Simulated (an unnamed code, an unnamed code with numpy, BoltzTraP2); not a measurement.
# Carriers in ZnSe (Stilleite), part 2 of 3

Wanted: the gap, valleys, effective masses and constant-relaxation-time transport of ZnSe (Stilleite).

unnamed code; DFT LDA, scalar-relativistic, plane waves, PAW.

So far, gap on the ground-state mesh (eV): 1.03 in steps 2, 3 and 5.

## (6) Transport from the interpolated bands

The bands are interpolated by star functions and summed on a fine mesh. With rigid bands and one relaxation time τ, the Seebeck coefficient is free of τ and the conductivities scale with it.

This step: DFT LDA, scalar-relativistic, plane waves, PAW (unnamed code with numpy post-processing).

This step gave:

```
hole density-of-states mass at 300 K     : 1.84 m_e, all valleys
electron density-of-states mass at 300 K : 0.0858 m_e, all valleys; rough where light
gap used                                 : 1.032 eV
```

Rigid bands, constant relaxation time; rows that the mesh does not resolve are left out; x, y and z agree. Transport, by row:

```
T (K)  doping (cm^-3, + holes)  mu - E_VBM (eV)  S x (uV/K)  sigma/tau x (1/(Ω m s))  kappa_e/tau x (W/(m K s))  S² sigma/tau x (W/(m K² s))  R_H, B along z (cm³/C)  Lorenz number (1e-8 V²/K²)  conductivity mass (m_e)  minority/majority carriers  mean S with tau ~ 1/DOS (uV/K)
  300                 -3.00e20             1.99         -12                  3.06e19                    2.23e14                       4.40e9                 -0.0197                        2.43                    0.276                    7.80e-35                             2.9
  300                 -1.00e20            1.628         -19                  1.48e19                    1.08e14                       5.33e9                 -0.0618                        2.43                     0.19                    2.80e-28                            -1.9
  300                 -3.00e19            1.358       -31.1                  6.23e18                    4.46e13                       6.01e9                  -0.208                        2.38                    0.136                    3.20e-23                           -10.5
  300                  1.00e17           0.1666       785.5                  4.42e15                    2.35e10                       2.72e9                      72                        1.78                    0.638                    1.80e-14                           735.2
  300                  1.00e18           0.1069       587.2                  4.42e16                    2.35e11                      1.52e10                    7.19                        1.78                    0.638                    1.80e-16                             537
  300                  3.00e18           0.0783       492.6                  1.33e17                    7.07e11                      3.22e10                    2.39                        1.78                    0.638                    2.00e-17                             443
  300                  1.00e19           0.0462       389.4                  4.43e17                    2.36e12                      6.72e10                   0.714                        1.78                    0.636                    1.80e-18                           341.2
  300                  3.00e19           0.0152       296.2                  1.34e18                    7.16e12                      1.17e11                   0.234                        1.79                    0.632                    1.80e-19                           251.6
  300                  1.00e20          -0.0246       196.8                  4.51e18                    2.48e13                      1.75e11                  0.0676                        1.83                    0.624                    1.10e-20                           161.1
  300                  3.00e20          -0.0768       114.8                  1.35e19                    8.21e13                      1.78e11                  0.0214                        2.03                    0.626                    5.00e-22                            86.3
  300                  1.00e21          -0.1819        56.4                  4.24e19                    2.93e14                      1.35e11                 0.00593                        2.31                    0.665                    2.60e-24                              35
  600                 -3.00e20            1.983       -23.8                  3.04e19                    4.44e14                      1.73e10                 -0.0198                        2.44                    0.278                    1.40e-17                             6.6
  600                 -1.00e20             1.62       -36.5                  1.47e19                    2.11e14                      1.95e10                 -0.0623                         2.4                    0.192                    4.70e-14                              -3
  600                 -3.00e19            1.347       -64.1                  6.06e18                    8.26e13                      2.49e10                   -0.21                        2.27                     0.14                    3.00e-11                           -19.4
  600                 -1.00e19             1.19      -111.8                  2.42e18                    3.04e13                      3.02e10                  -0.633                         2.1                    0.116                     1.90e-9                           -46.9
  600                 -3.00e18            1.079      -189.1                  7.99e17                    9.29e12                      2.86e10                   -2.11                        1.94                    0.106                     5.50e-8                          -125.7
  600                 -1.00e18            1.006      -274.3                  2.75e17                    3.08e12                      2.07e10                   -6.35                        1.87                    0.102                     6.70e-7                          -212.4
  600                 -1.00e17           0.8795      -468.1                  2.80e16                    3.08e11                       6.13e9                   -63.5                        1.84                    0.101                     7.80e-5                          -406.9
  600                  1.00e17           0.3902       866.4                  4.40e15                    5.28e10                       3.30e9                    64.4                           2                    0.641                     7.90e-5                           712.3
  600                  1.00e18           0.2711         669                  4.40e16                    4.67e11                      1.97e10                    6.47                        1.77                    0.641                     7.90e-7                           623.8
  600                  3.00e18           0.2141       574.4                  1.32e17                    1.40e12                      4.35e10                    2.16                        1.77                    0.641                     8.70e-8                           530.3
  600                  1.00e19           0.1512       470.9                  4.40e17                    4.67e12                      9.74e10                   0.646                        1.77                    0.641                     7.80e-9                             427
  600                  3.00e19           0.0926       376.8                  1.32e18                    1.41e13                      1.87e11                   0.214                        1.78                    0.641                    8.30e-10                           333.5
  600                  1.00e20           0.0241       275.1                  4.38e18                    4.78e13                      3.32e11                  0.0636                        1.82                    0.643                    6.60e-11                           233.4
  600                  3.00e20          -0.0503       186.8                  1.30e19                    1.49e14                      4.55e11                  0.0206                        1.91                    0.649                    5.30e-12                           147.7
  600                  1.00e21          -0.1701       105.7                  4.17e19                    5.30e14                      4.66e11                 0.00579                        2.12                    0.676                    1.60e-13                            71.9
  900                 -1.00e20            1.607       -55.1                  1.44e19                    3.04e14                      4.36e10                  -0.063                        2.34                    0.196                     3.60e-9                            -6.8
  900                 -3.00e19            1.329       -94.9                  5.81e18                    1.13e14                      5.23e10                  -0.213                        2.16                    0.146                     4.30e-7                           -33.5
  900                 -1.00e19             1.16      -155.5                  2.26e18                    4.06e13                      5.47e10                  -0.642                        1.99                    0.125                     1.10e-5                           -82.1
  900                 -3.00e18             1.03      -242.4                  7.32e17                    1.25e13                      4.30e10                   -2.14                        1.89                    0.116                     2.00e-4                          -169.1
  900                 -1.00e18           0.9331      -330.9                  2.51e17                    4.36e12                      2.74e10                   -6.42                        1.93                    0.113                      0.0021                          -258.8
  900                 -1.00e17           0.7626      -470.7                  3.10e16                    2.29e12                       6.86e9                   -50.9                        8.21                        -                        0.16                          -440.4
  900                  1.00e17            0.621       132.5                  9.99e15                    5.72e12                       1.76e8                   -66.7                        63.6                        -                        0.16                            -585
  900                  1.00e18           0.4559       699.3                  4.33e16                    1.99e12                      2.12e10                    5.42                        5.09                    0.652                      0.0023                          -149.4
  900                  3.00e18           0.3707       623.6                  1.28e17                    2.52e12                      4.99e10                    2.01                        2.18                     0.66                     2.60e-4                           400.4
  900                  1.00e19           0.2769       522.2                  4.26e17                    7.07e12                      1.16e11                   0.609                        1.84                    0.661                     2.30e-5                           458.1
  900                  3.00e19           0.1902       428.1                  1.28e18                    2.09e13                      2.34e11                   0.203                        1.82                    0.661                     2.50e-6                           379.7
  900                  1.00e20           0.0918       325.8                  4.25e18                    7.01e13                      4.51e11                  0.0604                        1.83                    0.663                     2.10e-7                           279.7
  900                  3.00e20          -0.0077       235.3                  1.26e19                    2.15e14                      6.99e11                  0.0198                        1.89                    0.669                     1.90e-8                           190.5
  900                  1.00e21          -0.1486       145.8                  4.08e19                    7.46e14                      8.68e11                 0.00562                        2.03                     0.69                    9.50e-10                           104.1
```

Mean of the diagonal. The Seebeck coefficient by p-type doping:

```
p-type doping (cm^-3)  300 K (μV/K)  600 K (μV/K)  900 K (μV/K)
               1.0e17           786           866           132
               1.0e18           587           669           699
               3.0e18           493           574           624
               1.0e19           389           471           522
               3.0e19           296           377           428
               1.0e20           197           275           326
               3.0e20           115           187           235
               1.0e21          56.4           106           146
```

Table of density of states by energy, zero at the valence-band maximum; read off at these points:

```
energy (eV)  density of states (states/eV/cell)
      -1.48                                1.81
      -1.40                                1.74
      -1.20                                1.73
      -1.00                                1.71
      -0.88                                1.77
      -0.80                                1.29
      -0.60                               0.859
      -0.40                                0.62
      -0.20                               0.402
       0.00                               0.024
       0.20                                   0
       0.40                                   0
       0.60                                   0
       0.80                                   0
       1.00                                   0
       1.20                             0.00200
       1.40                             0.00600
       1.60                               0.018
       1.80                               0.021
       2.00                               0.041
       2.20                                0.06
       2.40                               0.195
```

The hot, lightly doped rows show conduction by both carriers. Its onset is set by the gap, which a semilocal level does not get right.

Settings: bands on 20×20×20 points, 1607 star functions (5 a point), sums on 120×120×120; no shift of the gap.

The thermal density-of-states mass of electrons, 0.086 mₑ, agrees with 0.079 mₑ from the curvature and the valley count.

Wall times in the study that this comes from, which may hold more runs than are used here (unnamed code, LDA, ZnSe, 2 atoms, cutoff 420 eV), all on 4 threads of Arm Neoverse V2, shared host:

| run | k-mesh | dense mesh | wall time |
| --- | --- | --- | --- |
| SCF | 6×6×6 | – | 0.44 s |
| SCF | 8×8×8 | – | 0.75 s |
| SCF, dense-mesh levels and bands, from a saved state | 8×8×8 | 20×20×20 | 4.2 s |
| SCF and states at listed k-points, from a saved state | 8×8×8 | – | 2 s |

(Continued in part 3 of 3.)

[Launcher and loader lines and one remark on files are left out of these logs.]

[Logs are printed without paths, hosts, clocks, repeated set-up lines and the standing remarks that a program may print on its own settings, such as how far it seeks lower states.]

[Hosts, paths, dates, database ids (printed as entryN), source tags and the programs' standing remarks are cut or masked in the printed files.]
